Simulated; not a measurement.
# GaN (F-43m): V_N, q = +1, part 2 of 2

Aim: the structure, spin and electronic states of V_N in GaN (F-43m) with charge +1. The model is a cell of 54 host atoms with 1 N taken out.

Plane-wave PAW DFT, r2SCAN and HSE06; relaxation and single points of a defect supercell at fixed charge in a uniform background.

So far: The structure; Geometry, r2SCAN.

## (3) Levels and charges at this geometry

Level of this step: plane-wave PAW DFT, r2SCAN; single point of a supercell at fixed charge in a uniform background; PAW set soft_1.

This run also reports how far each state near the gap is spread.

The input, qp1.semi/input.yaml:

```yaml
crystal:
  checkpoint: "../qp1.relax.run"
  host: checkpoint
total_charge: 1
basis:
  ecutwfc: 500
  xc_grid: 2
hamiltonian:
  xc: r2scan
  pseudopotentials: { kind: paw, paw: { folder: soft_1 } }
kpoints:
  mp_grid: { grid: [2, 2, 2], shift: [0.5, 0.5, 0.5] }
scf:
  occupations: { method: fixed }
  max_iter: 100
output:
  forces: true
  charged_corrections:
    epsilon: 6.0
    static_epsilon: 10.56
    defect_position: [0.416667, 0.416667, 0.416667]
  eigenvalues: true
  eigenstates: { localisation: true }
checkpoint:
  read: "../qp1.relax.run"
  write: "../qp1.semi.run"
  compress: false
  write_wavefunctions: false
  write_every: 100000
```

On the command line:

```
dft run input.yaml --threads 32 --pin off --max-ram 84787MiB --backend cuda --events-out ev --progress --plain --runs-dir out --max-vram 78GiB
```

Numbers of over 12 decimals in the logs are rounded to 6 here.

What it wrote:

```text
[...]
crystal.checkpoint: the structure is that of <dir>, a `relax` run, at its step 4: its result, under r2scan at a charge of 1 e; 53 atoms read, 0 with a starting moment; crystal.structure_sha256 for this input is
[...]
device memory: the entry about to start is reckoned to put 10.8 GiB on a device that reports 182.5 GiB free (of which the cap on the GPU budget leaves the run 78.0 GiB)
GPU FFT provider: cuFFT
GPU libraries: cuBLAS 13.8.1, cuFFT 12.4.0, cuSOLVER 12.3.2
GPU matrix products: emulated (plane waves: as basis.precision tells), large ones in fixed point in workspaces of 1.00 GiB
Crystal: 53 atoms, lattice volume = 614.353 Å³
Basis set: ecut = 500 eV, 15593 PW (Γ), exchange–correlation on 144×144×144 points (8 copies of the dense FFT grid, shifted against one another)
Bands: 293, of which v1, the nominal top of the filled ones, is band 240 counted from 1 (239 counted from 0)
Symmetry: 1 space group operations
[...]
k-points: 4 of 8 (time reversal used)
[...]
Stability of the state it starts from, as read at its close in the unpolarized treatment: not read negative (Ritz values of 1 − χ₀K, real part plus size of imaginary part, from 0.93 to 1.3, by its mixing steps under no symmetry)
[...]
GPU buffer pool allocated for 373248 grid points (all kernels)
GPU transforms: local potential and band sums: pruned to the plane-wave sphere, on 72×72×72
[...]
SCF iter   1: F=—  HF=-112385.038215 eV  |Δ(HF+E_count)|=         —  Δρ=4.15e-7  dr2=7.41e-10  dr2_τ=6.37e-11  Hψ=2886
[...]
SCF iter   2: F=-112385.038215 eV  HF=-112385.038215 eV  |Δ(HF+E_count)|=  2.18e-10  Δρ=2.58e-7  dr2=3.15e-10  dr2_τ=4.41e-12  Hψ=2146
SCF 1 converged in 2 iterations: F = -112385.038215 eV  dr2 = 3.15e-10
[...]
SCF converged after 2 iterations
Free energy (F): -112385.038215 eV
[...]
Internal energy: -112385.038215 eV  (E = F + TS)
E sigma→0 (E₀):  -112385.038215 eV
Fermi energy:    9.300101 eV
[...]
--- Forces (eV/Å), atoms counted from 1 ---
  atom   1  Ga     0.00003469     0.00053472    -0.00043279
  atom   2  N      0.00131030     0.00112856     0.00049985
  [... 4 atoms left out ...]
  [... 47 more lines of this table ...]
  max |Σ_I F_I| component: 7.72e-3 eV/Å
--- Charged-cell corrections in eV (Makov–Payne, q = +1.000 e, ε = 6.000 of the electrons, 10.560 with the ions) ---
[...]
E_corr1          = +0.407697  (monopole, q²α_M/2εL)
  F Makov-Payne    = n/a  (the rows are of the electrons' constant alone; dft place-levels tells what screens the charge)
[...]
--- Band table (eV) ---
[...]
```

Run time: 2.2 s. Hardware: 1 × NVIDIA GB200 with 32 threads of Arm Neoverse V2, shared host; peak memory 1.6 GiB.

From eigenstates.tsv, first k-point; energies on the run's zero. The participation number counts the atoms that a state is spread over, of 53; bands count from 0.

```tsv
spin	band	energy (eV)	occupation	participation	largest share on	share
both	234	8.521	2.00	32.2	N12	0.04
both	235	8.716	2.00	33.2	N18	0.04
both	236	8.716	2.00	33.2	N14	0.05
both	237	8.909	2.00	23.7	Ga28	0.08
both	238	9.164	2.00	29.4	N14	0.05
both	239	9.164	2.00	29.4	N6	0.05
both	240	12.153	0.00	26.9	Ga27	0.14
both	241	12.756	0.00	23.3	Ga27	0.15
both	242	12.907	0.00	9.4	Ga32	0.20
both	243	12.908	0.00	9.4	Ga28	0.25
both	244	14.000	0.00	49.6	Ga9	0.03
```

Under r2SCAN at the first k-point of a 2×2×2 shifted mesh, the highest filled state is spread over 29 of 53 atoms, and the lowest empty one, 2.99 eV above it, is spread over 27 of 53 atoms.

## (4) Single point on the relaxed structure, HSE06

Exact exchange opens the gap and lessens the self-interaction that spreads bound carriers; this run is a single point, since a relaxation would cost many times more. This run also reports how far each state near the gap is spread.

qp1.hybm/input.yaml, as its differences from qp1.semi/input.yaml of step 3:

```diff
@@ -5,6 +5,6 @@
 basis:
-  ecutwfc: 500
+  ecutwfc: 420
   xc_grid: 2
 hamiltonian:
-  xc: r2scan
+  xc: hse06
   pseudopotentials: { kind: paw, paw: { folder: soft_1 } }
@@ -24,4 +24,3 @@
 checkpoint:
-  read: "../qp1.relax.run"
-  write: "../qp1.semi.run"
+  write: "../qp1.hybm.run"
   compress: false
```

What it wrote:

```text
[...]
davidson cushion auto → on  (no smearing: the cushion is to keep the highest requested band from converging to the state above it; pin scf.eigensolver.cushion to override)
[...]
Crystal: 53 atoms, lattice volume = 614.353 Å³
Basis set: ecut = 420 eV, 12039 PW (Γ), exchange–correlation on 128×128×128 points (8 copies of the dense FFT grid, shifted against one another)
Bands: 293, of which v1, the nominal top of the filled ones, is band 240 counted from 1 (239 counted from 0)
Symmetry: 1 space group operations
[...]
k-points: 4 of 8 (time reversal used)
[...]
SCF iter   1: F=—  HF=-112175.961047 eV  |Δ(HF+E_count)|=         —  Δρ=1.17e-1  dr2=6.95e1  Hψ=3437
[...]
SCF iter   2: F=—  HF=-112161.728025 eV  |Δ(HF+E_count)|=    1.42e1  Δρ=6.28e-2  dr2=1.62e1  Hψ=3175
[...]
SCF 3 converged in 6 iterations: F = -112170.638486 eV  dr2 = 6.53e-9
[...]
hybrid outer 2: dexx = +1.657e-5 eV, tail = 5.43e-7 eV, Δε = 2.97e-3 eV (about 8.11e-5 eV left of the loop's levels), ΔF = 1.59e-3 eV/Å (tail 6.17e-4)
hybrid SCF converged: 2 outer / 14 inner (+8 warm-up), last move |dexx| = 1.66e-5 eV, tail = 5.43e-7 eV
Stability not checked: this state was not tested for a lower state beside it, because the functional holds exact exchange (a hybrid, or Hartree-Fock), whose exchange loop this test does not read (fock_operator; see scf.lower_state_search)
Free energy (F): -112170.638481 eV
[...]
Internal energy: -112170.638481 eV  (E = F + TS)
E sigma→0 (E₀):  -112170.638481 eV
Fermi energy:    8.990495 eV
[...]
--- Forces (eV/Å), atoms counted from 1 ---
  atom   1  Ga     0.00128181     0.00182542     0.00083719
  atom   2  N      0.00330966     0.00345046     0.00278521
  [... 4 atoms left out ...]
  [... 47 more lines of this table ...]
  max |Σ_I F_I| component: 7.21e-5 eV/Å
[...]
E_corr1          = +0.407697  (monopole, q²α_M/2εL)
[...]
--- Band table (eV) ---
[...]
```

It took 13 s on 1 × NVIDIA GB200 with 32 threads; peak memory 3.4 GiB.

Under HSE06 at a 2×2×2 shifted mesh the largest force component on this structure is 0.06 eV/Å.

Under HSE06 at the first k-point of a 2×2×2 shifted mesh, the highest filled state is spread over 29 of 53 atoms, and the lowest empty one, 3.80 eV above it, is spread over 26 of 53 atoms.

From the caveats of place-levels on the HSE06 run of this state at a 2×2×2 shifted mesh, each cut to its opening words:

- charge +1: how wide its charge is, is not read beside other atoms or cores, and a band state would take no correction
- charge +1: its alignment with the host at atomic sites is doubtful: the mean over the far sites moves by -0.1515 eV from their farther parts to their nearer, more than [...]

## (5) Results

```json
{
 "charge": "+1",
 "total moment": "none, the run has no spin polarisation",
 "energy gained in the first finished relaxation of this state as set up": "1.37 eV, from the randomly displaced start",
 "largest displacement from the ideal sites (r2SCAN)": "0.03 Å",
 "atoms nearest to the centre (r2SCAN)": "Ga 1.97, Ga 1.97, Ga 1.98, Ga 1.98, N 3.16, N 3.16, N 3.16, N 3.16, N 3.17, N 3.17, N 3.17, N 3.17, N 3.17, N 3.18 Å",
 "correction by place-levels, image charge and alignment (HSE06)": "0.07 eV",
 "highest filled state at the first k-point (r2SCAN, 2×2×2 shifted mesh)": "spread over 29 of 53 atoms",
 "lowest empty state at the first k-point (r2SCAN, 2×2×2 shifted mesh)": "2.99 eV above it, spread over 27 of 53 atoms",
 "highest filled state at the first k-point (HSE06, 2×2×2 shifted mesh)": "spread over 29 of 53 atoms",
 "lowest empty state at the first k-point (HSE06, 2×2×2 shifted mesh)": "3.80 eV above it, spread over 26 of 53 atoms"
}
```

In words: At charge +1 the cell relaxes by 1.37 eV from its start (a figure that depends in part on that start) in its first finished relaxation; after the last one (r2SCAN) atoms stand up to 0.03 Å from the ideal sites; at the first k-point (r2SCAN, 2×2×2 shifted mesh) the highest filled state is spread over 29 of 53 atoms and the lowest empty one lies 2.99 eV above it. place-levels (HSE06) holds charge +1 at 0 μB, and puts (+2/+1) at 0.31 eV and (+1/0) at 3.07 eV above the valence top, with a gap of 3.00 eV. The energy fell by 1.372 eV from the randomly displaced start; against the sites as typed, Ga44 ends farthest off, by 0.03 Å, once the mean shift is taken out. What this leaves open (r2SCAN results): r2SCAN makes the gap too small and tends to spread out bound carriers.

[Logs are printed without paths, hosts, clocks, repeated set-up lines and the standing remarks that a program may print on its own settings, such as how far it seeks lower states.]

[Hosts, paths, dates, database ids (printed as entryN), source tags and the programs' standing remarks are cut or masked in the printed files.]

[A defect's name tells the site on which it was built; relaxed atoms can leave that site.]

[For some hosts the program warned that the k-mesh of the response run may be too coarse for force constants and the static dielectric constant; such warnings are not shown here.]
